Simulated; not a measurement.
**Glassy 56P2O5-28Na2O-16Al2O3 (mol %) (139 atoms): a short ab initio trajectory**

Wanted: a short trajectory of glassy 56P2O5-28Na2O-16Al2O3 (mol %) (139 atoms) with its pair distributions.

Program: an electronic-structure code. Level of theory: Kohn-Sham DFT, r2SCAN, PAW (set soft_2), plane waves. Results are calculated unless marked as measured.

This is a report of a sequence of runs, with most program output left out.

## Step 1: The starting structure

The cell holds 139 atoms: 28 P, 14 Na, 8 Al and 89 O. Its edges and angles: a = 12.341 Å, b = 12.341 Å, c = 12.341 Å, α = 90.0°, β = 90.0°, γ = 90.0°. 139 atoms (28 P, 14 Na, 8 Al, 89 O) placed at random at 2.53 g/cm³, melted at 4000 K for 10 ps at fixed volume with the Morse and Coulomb pair potential with partial charges (Pedone, Malavasi, Menziani, Cormack and Segre, J. Phys. Chem. B 110, 11780 (2006)). Quenched from 4000 K to 300 K at 200 K/ps and fixed volume, held 10 ps at zero pressure, then minimised at fixed cell.

What the set-up can't give: The quench rate of 200 K/ps is many orders above laboratory rates, so the cell is likely richer in defects and strain than a real sample. The starting topology of bonds comes from the classical model. The Brillouin zone is sampled at Γ only, in a cell whose shortest periodic width is 12 Å.

## Step 2: Single point at the start

A single point comes first, to see the forces before anything moves.

Contents of input.yaml:

```yaml
crystal:
  lattice:
    - [12.34054, 0.0, 0.0]
    - [0.0, 12.34054, 0.0]
    - [0.0, 0.0, 12.34054]
  atoms:
    - { symbol: P, position: [0.63221, 0.29062, 0.50316] }
    - { symbol: P, position: [0.14119, 0.70633, 0.59599] }
    - { symbol: P, position: [0.57097, 0.93824, 0.56939] }
    - { symbol: P, position: [0.85897, 0.19631, 0.87804] }
    - { symbol: P, position: [0.94866, 0.26617, 0.10092] }
    - { symbol: P, position: [0.37025, 0.62837, 0.53668] }
    - { symbol: P, position: [0.23016, 0.10038, 0.87824] }
    - { symbol: P, position: [0.62207, 0.29426, 0.15317] }
    - { symbol: P, position: [0.58934, 0.04753, 0.1722] }
    - { symbol: P, position: [0.00142, 0.51224, 0.8723] }
    - { symbol: P, position: [0.38722, 0.36971, 0.20938] }
    - { symbol: P, position: [0.40327, 0.3913, 0.46015] }
    - { symbol: P, position: [0.83325, 0.40126, 0.40268] }
    - { symbol: P, position: [0.9148, 0.17822, 0.32179] }
    - { symbol: P, position: [0.80001, 0.62252, 0.97646] }
    - { symbol: P, position: [0.24266, 0.92937, 0.58064] }
    - { symbol: P, position: [0.09167, 0.92225, 0.97797] }
    - { symbol: P, position: [0.44218, 0.21314, 0.87102] }
    - { symbol: P, position: [0.5937, 0.6943, 0.23012] }
    - { symbol: P, position: [0.58604, 0.5132, 0.9031] }
    - { symbol: P, position: [0.0469, 0.14753, 0.71989] }
    - { symbol: P, position: [0.1266, 0.61747, 0.26547] }
    - { symbol: P, position: [0.72291, 0.58195, 0.62993] }
    - { symbol: P, position: [0.30326, 0.4167, 0.81643] }
    - { symbol: P, position: [0.35418, 0.04216, 0.25151] }
    - { symbol: P, position: [0.38128, 0.77829, 0.93661] }
    - { symbol: P, position: [0.91172, 0.70846, 0.53033] }
    - { symbol: P, position: [0.80885, 0.78673, 0.32029] }
    - { symbol: Na, position: [0.88293, 0.90522, 0.76478] }
    - { symbol: Na, position: [0.36605, 0.61833, 0.27026] }
    - { symbol: Na, position: [0.63204, 0.83462, 0.97368] }
    - { symbol: Na, position: [0.82732, 0.91159, 0.04879] }
    [... 101 atom lines left out ...]
    - { symbol: O, position: [0.1317, 0.88252, 0.08484] }
    - { symbol: O, position: [0.19306, 0.0312, 0.53844] }
    - { symbol: O, position: [0.96496, 0.18719, 0.80882] }
    - { symbol: O, position: [0.90354, 0.44739, 0.4907] }
    - { symbol: O, position: [0.57016, 0.85195, 0.65716] }
    - { symbol: O, position: [0.00408, 0.03834, 0.68838] }
kpoints:
  mp_grid: { grid: [1, 1, 1] }
hamiltonian:
  xc: r2scan
scf:
  occupations: { method: fixed }
output:
  forces: true
```

Started as:

```sh
$ dft run input.yaml --threads 4 --pin off --max-ram 8192MiB --backend cpu --events-out ev --progress --plain --runs-dir out
```

Run time: 65 s. Hardware: 4 threads of Arm Neoverse V2, shared host; peak memory 5.1 GiB.

Numbers from this run:

```yaml
free_energy: -97114.1863 eV
free_energy_per_atom: -698.6632 eV/atom
scf_cycles: 11
r_m_s_force_component: 1.269 eV/Å
longest_force: 5.798 eV/Å
fermi_energy: 4.157 eV
```

The r.m.s. force component of 1.3 eV/Å sets the starting point.

Neighbours are counted within 1.98 Å (O-P), 2.83 Å (O-Na), 2.19 Å (O-Al).

Length of the force by element and coordination:

```tsv
element	coordination	atoms	mean length of the force (eV/Å)	spread	least	most
Al	all	8	1.71	0.648	1.03	3.10
Al	4	6	1.82	0.71	1.03	3.10
Al	5	2	1.36	0.109	1.25	1.47
Na	all	14	0.678	0.261	0.343	1.23
Na	3	3	0.568	0.147	0.360	0.686
Na	4	5	0.908	0.284	0.505	1.23
Na	5	5	0.582	0.0703	0.496	0.666
Na	6	1	0.343	0	0.343	0.343
O	all	89	1.46	0.938	0.0452	4.42
O	1	6	1.01	0.205	0.805	1.43
O	2	55	1.53	0.933	0.283	4.13
O	3	22	1.40	1.08	0.0452	4.42
O	4	6	1.51	0.698	0.740	2.74
P	all	28	3.44	1.17	1.20	5.80
```

## Step 3: Dynamics at 400 K

A Langevin thermostat couples each atom to a heat bath, at the price of damped dynamics. The time step is 1.0 fs.

Edit input.yaml of step 2 so:

```diff
@@ -15 +15,8 @@
   forces: true
+md:
+  timestep: 1.0
+  n_steps: 44
+  ensemble: nvt_langevin
+  temperature: 400
+  initial_velocities: maxwell_boltzmann
+  seed: 6736
```

Elapsed: 32 min, on 4 threads; peak memory 5.4 GiB.

The program notes that it switched symmetry off.

The trajectory, sampled:

```tsv
time (fs)	T (K)	potential (meV/atom)
0.0	397	0.0
3.0	398	0.6
6.0	444	-4.9
9.0	511	-13.3
12.0	553	-20.7
15.0	579	-23.2
18.0	521	-18.1
21.0	458	-10.1
23.0	432	-6.2
26.0	401	-4.0
29.0	412	-4.9
32.0	442	-7.8
35.0	468	-11.3
38.0	469	-15.0
41.0	492	-18.6
44.0	475	-20.8
```

Mean square displacement from the first frame to the last: P 0.017 Å², Na 0.049 Å², Al 0.038 Å², O 0.046 Å².

The mean square displacement by time lag:

```tsv
time lag (fs)	Al (Å²)	Na (Å²)	O (Å²)	P (Å²)
1.00	4.1e-5	4.2e-5	7.4e-5	4.1e-5
2.00	1.7e-4	1.7e-4	2.9e-4	1.6e-4
3.00	3.7e-4	3.7e-4	6.5e-4	3.6e-4
4.00	6.6e-4	6.5e-4	0.00115	6.4e-4
5.00	0.00102	0.00101	0.00178	9.8e-4
6.00	0.00147	0.00144	0.00254	0.00139
7.00	0.00198	0.00194	0.00340	0.00186
8.00	0.00257	0.00250	0.00437	0.00238
9.00	0.00323	0.00314	0.00543	0.00294
10.00	0.00395	0.00383	0.00657	0.00353
11.00	0.00473	0.00458	0.00778	0.00415
12.00	0.00556	0.00539	0.00905	0.00478
13.00	0.00645	0.00625	0.0104	0.00543
14.00	0.00738	0.00716	0.0117	0.00608
15.00	0.00834	0.00811	0.0131	0.00673
16.00	0.00934	0.00911	0.0145	0.00737
17.00	0.0104	0.0102	0.0158	0.00799
18.00	0.0114	0.0112	0.0172	0.00860
19.00	0.0125	0.0123	0.0186	0.00919
20.00	0.0136	0.0135	0.0199	0.00976
21.00	0.0147	0.0147	0.0213	0.0103
22.00	0.0158	0.0159	0.0226	0.0108
```

Over the second half of 44 fs the temperature averages 448 K, rising from about 421 to 484 K (means over the first and last quarter of that half). From first frame to last Na has the largest mean square displacement, 0.049 Å² at the end; the farthest move is 0.49 Å. The count of bonds goes from 203 in the first frame to 203 in the last, by one set of cutoffs: 4 pairs passed out of them and 4 came within. The run spans 0.04 ps, too short for its means to be equilibrium values.

## Step 4: Local order late in the run

The g(r) is a mean over the second half; what follows it is taken at the last frame.

Bonds before and after, by the cutoffs listed below:

```tsv
pair	bonds before	bonds after	mean before (Å)	mean after (Å)	spread before (Å)	spread after (Å)
O-P	112	112	1.531	1.558	0.030	0.100
O-Na	57	57	2.440	2.379	0.148	0.169
O-Al	34	34	1.805	1.815	0.075	0.075
```

Density 2.50 g/cm³, 13.52 Å³ an atom.

Mean of 24 frames. Pair distribution functions g(r), in bins of 0.2 Å:

```tsv
r (Å)	total	O-O	O-P	O-Na	O-Al	P-P	P-Na
1.40	0.94	0.00	3.65	0.00	0.00	0.00	0.00
1.60	2.40	0.00	9.19	0.00	0.34	0.00	0.00
1.80	0.90	0.00	0.79	0.00	9.47	0.00	0.00
2.00	0.18	0.00	0.16	0.40	1.17	0.00	0.00
2.20	0.28	0.00	0.00	2.21	0.00	0.00	0.00
2.40	1.02	1.78	0.00	2.15	0.19	0.00	0.00
2.60	1.59	3.46	0.00	1.21	0.00	0.00	0.00
2.80	0.66	1.16	0.08	0.64	0.06	0.24	0.89
3.00	0.78	1.02	0.18	0.78	0.26	1.76	1.12
3.20	0.88	0.75	0.52	0.64	0.30	2.17	1.61
3.40	0.85	0.68	0.91	0.72	0.63	0.34	2.56
3.60	1.06	0.86	1.31	0.82	1.41	0.00	2.76
3.80	1.23	0.82	1.99	0.87	2.25	0.55	1.26
4.00	1.14	0.71	1.89	1.09	1.78	0.89	0.49
4.20	1.05	0.67	1.26	1.25	2.17	1.29	0.60
4.40	1.01	0.97	1.12	1.00	1.10	1.64	0.20
4.60	1.02	1.14	0.78	1.17	0.60	1.20	0.99
4.80	1.09	1.39	0.70	1.17	0.54	1.46	0.69
5.00	1.07	1.39	0.70	1.01	0.76	1.41	1.01
5.20	0.94	1.09	0.87	0.78	0.71	1.07	0.93
5.40	1.01	1.08	0.93	1.05	0.78	1.56	0.98
5.60	0.97	0.92	1.02	1.04	1.02	0.75	1.10
5.80	0.95	0.91	1.03	0.96	0.88	0.68	1.10
6.00	1.01	0.87	1.21	0.99	0.96	0.78	1.33
```

Bonds by pair of elements; cutoffs follow the first minimum of g(r), held within bounds set by covalent radii, and pairs that aren't listed don't count as bonded:

```tsv
pair A-B	cutoff (Å)	bonds	mean length (Å)	spread (Å)	shortest (Å)	B about A	A about B
O-P	2.11	112	1.56	0.1	1.42	1.26	4
O-Na	2.77	57	2.38	0.169	1.97	0.64	4.07
O-Al	2.19	34	1.81	0.075	1.69	0.382	4.25
```

How many atoms have how many bonded neighbours:

```tsv
element	mean	1	2	3	4	5	6
Al	4.25	0	0	0	6	2	0
Na	4.07	0	2	2	4	5	1
O	2.28	5	58	22	4	0	0
P	4	0	0	0	28	0	0
```

Bond angles (no mean is given where the spread exceeds 20°):

```tsv
angle	count	mean (°)	spread (°)
O-P-O	168	109	6.9
O-Na-O	97	-	-
Na-O-P	59	-	-
O-Al-O	56	108	17.6
Al-O-P	34	144	13.1
```

Oxygen atoms by the number of network formers (Si, P, Ge, B, Al, As, Ga) bound to them:

```tsv
network formers bound to O	O atoms	per cent
0	0	0
1	32	36
2	57	64
```

Network units: each former by its oxygen neighbours and how many of them bridge to another former:

```tsv
former	O neighbours	bridging O	atoms
P	4	1	1
P	4	2	8
P	4	3	13
P	4	4	6
Al	4	4	6
Al	5	5	2
```

Bond length by coordination (bonds to H left out):

```tsv
element	coordination	atoms	mean bond length (Å)
Al	4	6	1.79
Al	5	2	1.87
Na	2	2	2.34
Na	3	2	2.28
Na	4	4	2.36
Na	5	5	2.43
Na	6	1	2.35
O	1	5	1.46
O	2	58	1.71
O	3	22	1.99
O	4	4	2.19
```

Rings of the network by King's shortest-path rule, up to 12 atoms, one path for each pair of neighbours; H, halogens, alkali and alkaline-earth atoms are left out, and the last column divides by all other atoms, bonded or not:

```tsv
ring size (atoms)	rings	per network atom
8	5	0.04
10	5	0.04
12	8	0.064
```

For some of the pairs, g(r) has its first main peak near 2.5 Å (O-O), 1.5 Å (O-P), 2.3 Å (O-Na), 1.8 Å (O-Al) and 3.1 Å (P-P). With the cutoffs above, 75 % of Al atoms have 4, 36 % of Na atoms have 5, 65 % of O atoms have 2 and all P atoms have 4 bonded neighbours. The O-P-O angle averages 109° with a spread of 7°. 64 % of the oxygens bridge two formers (P and Al) and 36 % are non-bridging. The commonest P unit has 4 oxygens, 3 of them shared with other formers (13 of 28 atoms). Rings of 12 atoms are the most common (44 % of those counted); sizes run from 8 to 12, where the search stops.

## Step 5: Single point at the last frame

The last frame is solved once more, with the analyses that the dynamics left out.

Contents of input.yaml:

```yaml
crystal:
  lattice:
    - [12.34054, 0.0, 0.0]
    - [0.0, 12.34054, 0.0]
    - [0.0, 0.0, 12.34054]
  atoms:
    - { symbol: P, position: [0.63054, 0.28952, 0.5011] }
    - { symbol: P, position: [0.13627, 0.71298, 0.59831] }
    - { symbol: P, position: [0.57499, 0.93237, 0.56704] }
    - { symbol: P, position: [0.85935, 0.19732, 0.86422] }
    - { symbol: P, position: [0.94352, 0.26346, 0.10254] }
    - { symbol: P, position: [0.37696, 0.63193, 0.53131] }
    - { symbol: P, position: [0.2243, 0.10116, 0.88342] }
    - { symbol: P, position: [0.64279, 0.28399, 0.162] }
    - { symbol: P, position: [0.5879, 0.04576, 0.17091] }
    - { symbol: P, position: [0.99904, 0.50683, 0.8771] }
    - { symbol: P, position: [0.38607, 0.36451, 0.19804] }
    - { symbol: P, position: [0.39679, 0.38437, 0.45595] }
    - { symbol: P, position: [0.8316, 0.41003, 0.40833] }
    - { symbol: P, position: [0.91163, 0.18462, 0.31981] }
    - { symbol: P, position: [0.80374, 0.61409, 0.97986] }
    - { symbol: P, position: [0.24641, 0.9238, 0.57664] }
    - { symbol: P, position: [0.08994, 0.92719, 0.98068] }
    - { symbol: P, position: [0.44207, 0.22163, 0.87708] }
    - { symbol: P, position: [0.57857, 0.70311, 0.22801] }
    - { symbol: P, position: [0.58404, 0.52598, 0.90356] }
    - { symbol: P, position: [0.04552, 0.14573, 0.72013] }
    - { symbol: P, position: [0.13728, 0.61079, 0.26652] }
    - { symbol: P, position: [0.72125, 0.59036, 0.6292] }
    - { symbol: P, position: [0.3033, 0.41006, 0.80996] }
    - { symbol: P, position: [0.36365, 0.03757, 0.26006] }
    - { symbol: P, position: [0.3806, 0.784, 0.93091] }
    - { symbol: P, position: [0.91159, 0.71393, 0.54066] }
    - { symbol: P, position: [0.81252, 0.79134, 0.3168] }
    - { symbol: Na, position: [0.88863, 0.90189, 0.76307] }
    - { symbol: Na, position: [0.37282, 0.60436, 0.276] }
    - { symbol: Na, position: [0.62409, 0.82262, 0.9942] }
    - { symbol: Na, position: [0.82342, 0.91692, 0.0419] }
    [... 101 atom lines left out ...]
    - { symbol: O, position: [0.13633, 0.89795, 0.08873] }
    - { symbol: O, position: [0.2034, 0.02598, 0.52861] }
    - { symbol: O, position: [0.96756, 0.21273, 0.80579] }
    - { symbol: O, position: [0.89861, 0.44504, 0.49907] }
    - { symbol: O, position: [0.58916, 0.85519, 0.66661] }
    - { symbol: O, position: [0.99242, 0.04198, 0.69272] }
kpoints:
  mp_grid: { grid: [1, 1, 1] }
hamiltonian:
  xc: r2scan
scf:
  occupations: { method: fixed }
output:
  forces: true
  stress: true
  populations: true
  dos:
    method: { smearing: { sigma: 0.1 } }
    de: 0.1
    projected: { site_lists: { Al: [Al], Na: [Na], O: [O], P: [P] } }
  eigenvalues: true
  write_density: true
  write_potential: true
  volumetric_format: npy
```

Wall time 1.7 min (4 threads); peak memory 5.4 GiB; 6.6 min of CPU time.

Numbers from this run:

```yaml
free_energy: -97117.0806 eV
free_energy_per_atom: -698.6840 eV/atom
scf_cycles: 11
pressure: -2.154 GPa
r_m_s_force_component: 1.098 eV/Å
longest_force: 6.349 eV/Å
fermi_energy: 4.299 eV
spacing_of_highest_filled_and_lowest_empty_level: 2.51 eV
spilling_of_the_projection: 0.01429
```

Neighbours are counted within 2.11 Å (O-P), 2.77 Å (O-Na), 2.19 Å (O-Al), the cutoffs taken from the dynamics.

Length of the force by element and coordination:

```tsv
element	coordination	atoms	mean length of the force (eV/Å)	spread	least	most
Al	all	8	1.35	0.738	0.125	2.45
Al	4	6	1.32	0.849	0.125	2.45
Al	5	2	1.42	0.0948	1.32	1.51
Na	all	14	0.561	0.291	0.232	1.26
Na	2	2	0.561	0.0848	0.476	0.646
Na	3	2	0.488	0.114	0.373	0.602
Na	4	4	0.675	0.372	0.232	1.26
Na	5	5	0.381	0.0566	0.319	0.475
Na	6	1	1.15	0	1.15	1.15
O	all	89	1.35	0.858	0.153	4.68
O	1	5	1.74	0.833	0.681	2.81
O	2	58	1.48	0.920	0.153	4.68
O	3	22	1.05	0.534	0.342	2.24
O	4	4	0.525	0.212	0.248	0.836
P	all	28	2.77	1.14	1.21	6.35
```

Löwdin charges by element and coordination (they lack the spilled electrons, 0.085 e an atom on average):

```tsv
element	coordination	atoms	mean charge (e)	spread	least	most
Al	all	8	1.42	0.0321	1.37	1.45
Al	4	6	1.43	0.0256	1.39	1.45
Al	5	2	1.38	0.0087	1.37	1.39
Na	all	14	0.814	0.0116	0.796	0.834
Na	2	2	0.833	6.0e-4	0.833	0.834
Na	3	2	0.819	4.0e-4	0.819	0.819
Na	4	4	0.812	0.0051	0.805	0.818
Na	5	5	0.810	0.0112	0.796	0.826
Na	6	1	0.797	0	0.797	0.797
O	all	89	-0.833	0.0624	-0.997	-0.727
O	1	5	-0.809	0.0281	-0.838	-0.763
O	2	58	-0.815	0.06	-0.965	-0.727
O	3	22	-0.866	0.0404	-0.924	-0.771
O	4	4	-0.935	0.0499	-0.997	-0.865
P	all	28	2.25	0.0587	2.15	2.35
```

(Part 1 of 2 ends here.)

[Logs are printed without paths, hosts, clocks, repeated set-up lines and the standing remarks that a program may print on its own settings, such as how far it seeks lower states.]

[Hosts, paths, dates, database ids (printed as entryN), source tags and the programs' standing remarks are cut or masked in the printed files.]
